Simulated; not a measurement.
**AgI (Iodargyrite): second-harmonic generation and kin**

How strongly does AgI (Iodargyrite) double the frequency of light? The cell comes from an older database entry, whose edges can differ from later determinations, mostly by under a per cent.

Method: DFT, PBE, plane-wave PAW, default files, scalar-relativistic, independent-particle optical response without local fields.

Most raw output is cut from this account.

The database entry behind the starting cell is an old determination (1935), so it need not match the best structure at ambient conditions.

**1. The structure**

Symmetry: P6_3mc, No. 186, hexagonal system. Conventional cell: a = 4.590 Å, b = 4.590 Å, c = 7.520 Å, α = 90.00°, β = 90.00°, γ = 120.00°. Nearest to I lie 4 Ag at 2.78 to 2.82 Å. Ag has 4 I at 2.78 to 2.82 Å nearest. Farther neighbours and most contacts between anions are not listed.

**2. Ground state and bands**

First the ground state: is it a metal or has it a gap?

This step: DFT, PBE, plane-wave PAW, default files, scalar-relativistic, ground state.

Contents of input.yaml:

```yaml
crystal:
  lattice:
    - [4.59, 0.0, 0.0]
    - [-2.295, 3.9750566034, 0.0]
    - [0.0, 0.0, 7.52]
  atoms:
    - { symbol: I, position: [0.3333333333, 0.6666666667, 0.5] }
    - { symbol: I, position: [0.6666666667, 0.3333333333, 0.0] }
    - { symbol: Ag, position: [0.3333333333, 0.6666666667, 0.13] }
    - { symbol: Ag, position: [0.6666666667, 0.3333333333, 0.63] }
kpoints:
  mp_grid: { grid: [6, 6, 3] }
  band_path:
    path:
      - [[0.0, 0.0, 0.0], [0.5, 0.0, 0.0], [0.33333333, 0.33333333, 0.0], [0.0, 0.0, 0.0], [0.0, 0.0, 0.5], [0.5, 0.0, 0.5], [0.33333333, 0.33333333, 0.5], [0.0, 0.0, 0.5]]
      - [[0.5, 0.0, 0.5], [0.5, 0.0, 0.0]]
      - [[0.33333333, 0.33333333, 0.0], [0.33333333, 0.33333333, 0.5]]
    npoints: 6
scf:
  occupations: { method: fermi_dirac, width: 0.05 }
  n_extra_bands: 8
hamiltonian:
  xc: pbe
  pseudopotentials: { kind: paw }
output:
  forces: true
  stress: true
  populations: true
  write_bands: true
  write_density: true
  write_potential: true
  elf: true
  volumetric_format: npy
```

The run is started by

```console
$ dft run input.yaml --threads 4 --pin off --max-ram 8192MiB --backend cpu --events-out ev --progress --plain --runs-dir out
```

It took 7.4 s on 4 threads of Arm Neoverse V1, shared host; peak memory 0.57 GiB; 29 s of CPU time.

Numbers from this step:

* free energy: -30207.9623 eV
* Fermi energy: 7.488 eV
* gap by band count: 1.376 eV
* electrons: 72
* symmetry operations: 12
* pressure: 1.830 GPa
* volume: 137.2 Å³
* gap on the path: 1.376 eV
* least direct gap on the path: 1.376 eV

There is a gap, 1.38 eV on the path. The cell is left with a pressure of 1.8 GPa and forces up to 0.08 eV/Å, as it stands unrelaxed at this level.

**3. Spectrum**

With the density converged, the vertical transitions are summed over the zone.

This step: DFT, PBE, plane-wave PAW, default files, scalar-relativistic, independent-particle optical response without local fields.

input.yaml, the sections that differ from step 2:

```yaml
kpoints:
  mp_grid: { grid: [6, 6, 3] }
scf:
  occupations: { method: fixed }
output:
  optics:
    e_range: [0, 20]
    de: 0.05
    sigma: 0.1
    nscf_kmesh: { grid: [9, 9, 4] }
    bands: { spectra_wanted_up_to: 20 }
# crystal, hamiltonian: as in step 2
```

Elapsed: 2.5 min, on 4 threads; peak memory 1.8 GiB.

Read-outs, printed or worked out from the files:

```
electronic dielectric constant ε∞, mean over x, y and z (by symmetry where fewer were run)                                                          : 5.652
absorption onset, first axis (α over 10⁴ cm⁻¹, or the direct gap if that lies higher)                                                               : 1.421 eV
main peak of Im epsilon, first axis                                                                                                                 : 6.070 eV
photocurrent from vertical transitions in a film 500 nm thick on a perfect mirror (two passes), AM1.5G, no front reflection, all carriers collected : 31.31 mA/cm²
least direct gap on the mesh                                                                                                                        : 1.376 eV
bands summed                                                                                                                                        : 99
spectra valid up to                                                                                                                                 : 29.54 eV
program's estimate of the k-sum error in Im epsilon                                                                                                 : 0.04 %
electrons in the f-sum                                                                                                                              : 42.21
```

The Im ε has structure finer than the step of the table below, so its rows give means over 0.5 eV, whole bins alone (the curve runs from 0 to 20 eV). Peaks (eV: height): E ∥ x or y 6.05: 9.67, 7.05: 8.13; E ∥ z 4.15: 6.58, 6.15: 9.90, 7.15: 8.33.

Im ε against photon energy; means over each step:

```csv
photon energy (eV),E ∥ x or y,E ∥ z
1.0,7.4e-4,2.3e-4
1.5,0.521,0.507
2.0,1.03,1.16
2.5,1.20,1.37
3.0,1.52,1.65
3.5,2.76,2.29
4.0,4.29,5.02
4.5,4.31,5.71
5.0,4.27,4.48
5.5,4.93,4.52
6.0,8.27,8.39
6.5,7.32,6.73
7.0,7.82,7.78
7.5,6.41,6.64
8.0,4.46,4.34
8.5,2.53,2.71
9.0,2.92,3.19
9.5,2.15,2.41
10.0,1.88,1.70
10.5,1.68,1.58
11.0,1.40,1.19
11.5,1.26,1.13
12.0,0.990,1.01
12.5,0.963,0.932
13.0,0.959,0.918
13.5,0.838,0.823
14.0,0.908,0.971
14.5,0.950,1.06
15.0,1.07,1.11
15.5,0.933,0.876
16.0,0.909,0.869
16.5,0.809,0.753
17.0,0.708,0.650
17.5,0.613,0.620
18.0,0.544,0.555
18.5,0.560,0.580
19.0,0.581,0.580
19.5,0.559,0.495
```

**4. Second-order susceptibility**

The static χ(2) follows from first-order wave functions by the 2n+1 theorem, local fields included.

This step: DFT, PBE, plane-wave PAW, default files, scalar-relativistic, static second-order response by perturbation theory.

input.yaml, as its differences from that of step 3:

```diff
@@ -17,8 +17,3 @@
   pseudopotentials: { kind: paw }
-output:
-  optics:
-    e_range: [0, 20]
-    de: 0.05
-    sigma: 0.1
-    nscf_kmesh: { grid: [9, 9, 4] }
-    bands: { spectra_wanted_up_to: 20 }
+dielectric:
+  raman: true
```

It took 17 min on 4 threads; peak memory 2.5 GiB.

Read-outs, printed or worked out from the files:

```
largest chi(2) component at low energy : 5.832 pm/V
```

Static second-order susceptibility; symmetry ties some of these components together. Chi2, by row:

```csv
component,χ(2) (pm/V),d (pm/V)
xxz,-5.83,-2.92
yyz,-5.83,-2.92
zzz,4.74,2.37
```

**5. Summary of results**

```
gap on the path                                                                                                                                     : 1.38 eV
least direct gap on the path                                                                                                                        : 1.38 eV
electronic dielectric constant ε∞, mean over x, y and z (by symmetry where fewer were run) (independent particles)                                  : 5.65
absorption onset, first axis (α over 10⁴ cm⁻¹, or the direct gap if that lies higher)                                                               : 1.42 eV
main peak of Im epsilon, first axis                                                                                                                 : 6.07 eV
photocurrent from vertical transitions in a film 500 nm thick on a perfect mirror (two passes), AM1.5G, no front reflection, all carriers collected : 31.3 mA/cm²
largest chi(2) component at low energy (second-order susceptibility)                                                                                : 5.83 pm/V
```

What this shows: The largest component at low energy is 5.83 pm/V. In the base spectrum excitons and phonon-assisted transitions are missing, and so are local fields; PBE gaps are as a rule too small, which pulls the onset down and ε∞ up. In the base run ε includes the program's bounded estimate of what the bands above those summed add. Spin-orbit coupling is left out although heavy atoms are present. Besides steps told in other documents, this task had 1 step that ran out of time; those not told in a step above aren't shown.

[Logs are printed without paths, hosts, clocks, repeated set-up lines and the standing remarks that a program may print on its own settings, such as how far it seeks lower states.]

[Hosts, paths, dates, database ids (printed as entryN), source tags and the programs' standing remarks are cut or masked in the printed files.]
